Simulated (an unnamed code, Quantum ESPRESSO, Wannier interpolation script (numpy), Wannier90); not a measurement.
# LiAg: topological class of the filled bands

Do the filled bands of LiAg carry a topological index?

Program: the unnamed code. Level of theory: PBE, plane waves, spinors with spin–orbit coupling. Results are calculated unless marked as measured.

### 1. Starting point

It takes space group Pm-3m (No. 221, cubic). Conventional cell: a = 3.168 Å, b = 3.168 Å, c = 3.168 Å, α = 90.00°, β = 90.00°, γ = 90.00°. Li has 8 Ag at 2.74 Å nearest. Nearest to Ag lie 8 Li at 2.74 Å. Farther neighbours are not listed.

The cell is taken from the Crystallography Open Database. 

### 2. SCF on spinors, the unnamed code

Spin–orbit coupling can change the order of the bands, so the run uses two-component states.

The input, input.yaml:

```yaml
crystal:
  lattice:
    - [3.168, 0.0, 0.0]
    - [0.0, 3.168, 0.0]
    - [0.0, 0.0, 3.168]
  atoms:
    - { symbol: Li, position: [0.0, 0.0, 0.0] }
    - { symbol: Ag, position: [0.5, 0.5, 0.5] }
kpoints:
  mp_grid: { grid: [7, 7, 7] }
  band_path:
    path:
      - [0.0, 0.0, 0.0]
      - [0.0, 0.5, 0.0]
      - [0.5, 0.5, 0.0]
      - [0.0, 0.0, 0.0]
      - [0.5, 0.5, 0.5]
      - [0.0, 0.5, 0.0]
    npoints: 15
scf:
  occupations: { method: fermi_dirac, width: 0.05 }
  n_extra_bands: 16
  max_iter: 120
hamiltonian:
  xc: pbe
  pseudopotentials: { kind: nc_fr }
magnetization:
  noncollinear: true
  spin_orbit: true
basis:
  ecutwfc: 890.0
output:
  write_bands: true
  eigenvalues: true
checkpoint:
  write: ck
```

Started as:

```sh
dft run input.yaml --threads 2 --pin off --max-ram 6144MiB --backend cpu --events-out ev --progress --plain --runs-dir out
```

Numbers of over 12 decimals in the logs are rounded to 6 here.

What it wrote:

```text
Warning: basis.ecutwfc = 890 eV is below the records' recommended 1115.666836 eV, and the density's cutoff is lower with it unless basis.ecutrho_ratio is high enough to keep the records' density cutoff: compare with a run at a higher cutoff
scf.n_extra_bands = 16 over 22 filled bands (N_el = 22.0): the run solves 38 bands
Engine: dft, aarch64-unknown-linux-gnu
Pseudopotentials: kind: nc_fr
[...]
k-point 0: bands = [... 18 lower, 6.2564, 6.2564, 6.5644, 6.5644, 16.8948, 16.8948, 17.1826, 17.1826, ... 12 higher]
  k-point 1: bands = [... 18 lower, 6.2206, 6.2206, 6.5053, 6.5053, 15.3226, 15.3226, 17.4499, 17.4499, ... 12 higher]
  k-point 2: bands = [... 18 lower, 6.1396, 6.1396, 6.4495, 6.4495, 12.5530, 12.5530, 18.7152, 18.7152, ... 12 higher]
  k-point 19: bands = [... 18 lower, 6.7360, 6.7360, 12.4958, 12.4958, 14.2286, 14.2286, 14.4371, 14.4371, ... 12 higher]
[key lines of the parts left out:]
SCF converged after 8 iterations
Magnetization: |M| = 0.0000 μB,  M = (+0.0000, +0.0000, +0.0000) μB
Free energy (F): -4414.251637 eV
Fermi energy:    10.339358 eV
```

Wall time 30 s (2 threads of Arm Neoverse N1, shared host); peak memory 0.47 GiB.

Numbers from this step:

```
Fermi energy : 10.34 eV
```

The run, held to time reversal, converged; its Fermi energy lies at 10.34 eV on this program's zero.

The cutoff lies under the one recommended for these potentials, to save time; total energies need not be converged at it.

### 3. Topological invariants

The run restarts from the converged density, follows the filled states over planes of the zone, and reads parities where the symmetry of the state allows it.

input.yaml, the sections that differ from step 2:

```yaml
kpoints:
  mp_grid: { grid: [7, 7, 7] }
checkpoint:
  read: ck
output:
  topological_invariants: true
# crystal, scf, hamiltonian, magnetization, basis: as in step 2
```

What it wrote:

```text
[...]
Crystal: 2 atoms, lattice volume = 31.795 Å³
Basis set: ecut = 890 eV, 1935 PW (Γ)
Bands: 38, of which v1, the nominal top of the filled ones, is band 22 counted from 1 (21 counted from 0)
Symmetry: 48 space group operations + 48 with time reversal
[...]
k-points: 20 of 343
[...]
Z2 = 0;(111)
  bands 22 and 23 are separated throughout the zone, as estimated from the states at the SCF's k-points
  smallest direct gap kept (no minimum is searched for): 0.1971 eV, known to 1.1e-3 eV, at k = (0.0052, 0.5000, 0.5000) in reciprocal vectors
  plane       ν
  k1 = 0      1
  k1 = 1/2    1
  k2 = 0      1
  k2 = 1/2    1
  k3 = 0      1
  k3 = 1/2    1
[key lines of the parts left out:]
Converged-ψ floor refinement (derivative, response, wavefunction or occupation consumer): ⟨swp⟩=7.5  Hψ=3992  notcnv=0
SCF converged after 2 iterations
Magnetization: |M| = 0.0000 μB,  M = (+0.0000, +0.0000, +0.0000) μB
Free energy (F): -4414.251637 eV
Fermi energy:    10.339344 eV
```

Elapsed: 56 s, on 2 threads; peak memory 0.63 GiB.

Planes of the zone:

| normal | place | result |
| --- | --- | --- |
| b1 | centre | ν = 1 |
| b1 | face | ν = 1 |
| b2 | centre | ν = 1 |
| b2 | face | ν = 1 |
| b3 | centre | ν = 1 |
| b3 | face | ν = 1 |

Odd-parity filled bands at the time-reversal-invariant points:

| k | odd bands |
| --- | --- |
| (0.0, 0.0, 0.0) | 6 |
| (0.0, 0.0, 0.5) | 14 |
| (0.0, 0.5, 0.0) | 14 |
| (0.0, 0.5, 0.5) | 8 |
| (0.5, 0.0, 0.0) | 14 |
| (0.5, 0.0, 0.5) | 8 |
| (0.5, 0.5, 0.0) | 8 |
| (0.5, 0.5, 0.5) | 12 |

A weak index means surface states on some faces alone. But these bands overlap the next ones in energy by 2.56 eV, so the system conducts: the index belongs to the lowest 22 bands, and no quantised response follows.

### 4. Results

| Property | Result |
| --- | --- |
| direct gap above the lowest 22 bands | open |
| Z₂ indices | 0;(111) |

A weak index means surface states on some faces alone. But these bands overlap the next ones in energy by 2.56 eV, so the system conducts: the index belongs to the lowest 22 bands, and no quantised response follows. Semilocal functionals can invert narrow gaps falsely.

[Logs and program files are shortened in this print: banners, set-up blocks, solver, clock and traceback lines can be left out without a mark of their own.]

[Logs are printed without paths, hosts, clocks, repeated set-up lines and the standing remarks that a program may print on its own settings, such as how far it seeks lower states.]

[Hosts, paths, dates, database ids (printed as entryN), source tags and the programs' standing remarks are cut or masked in the printed files.]

[Where a cell is said to come from a database of computed structures, the database is the Materials Project.]

[Lattice constants of own cells that a recipe calls measured were typed without a cited source.]

[This study's Quantum ESPRESSO runs used version 7.5.]
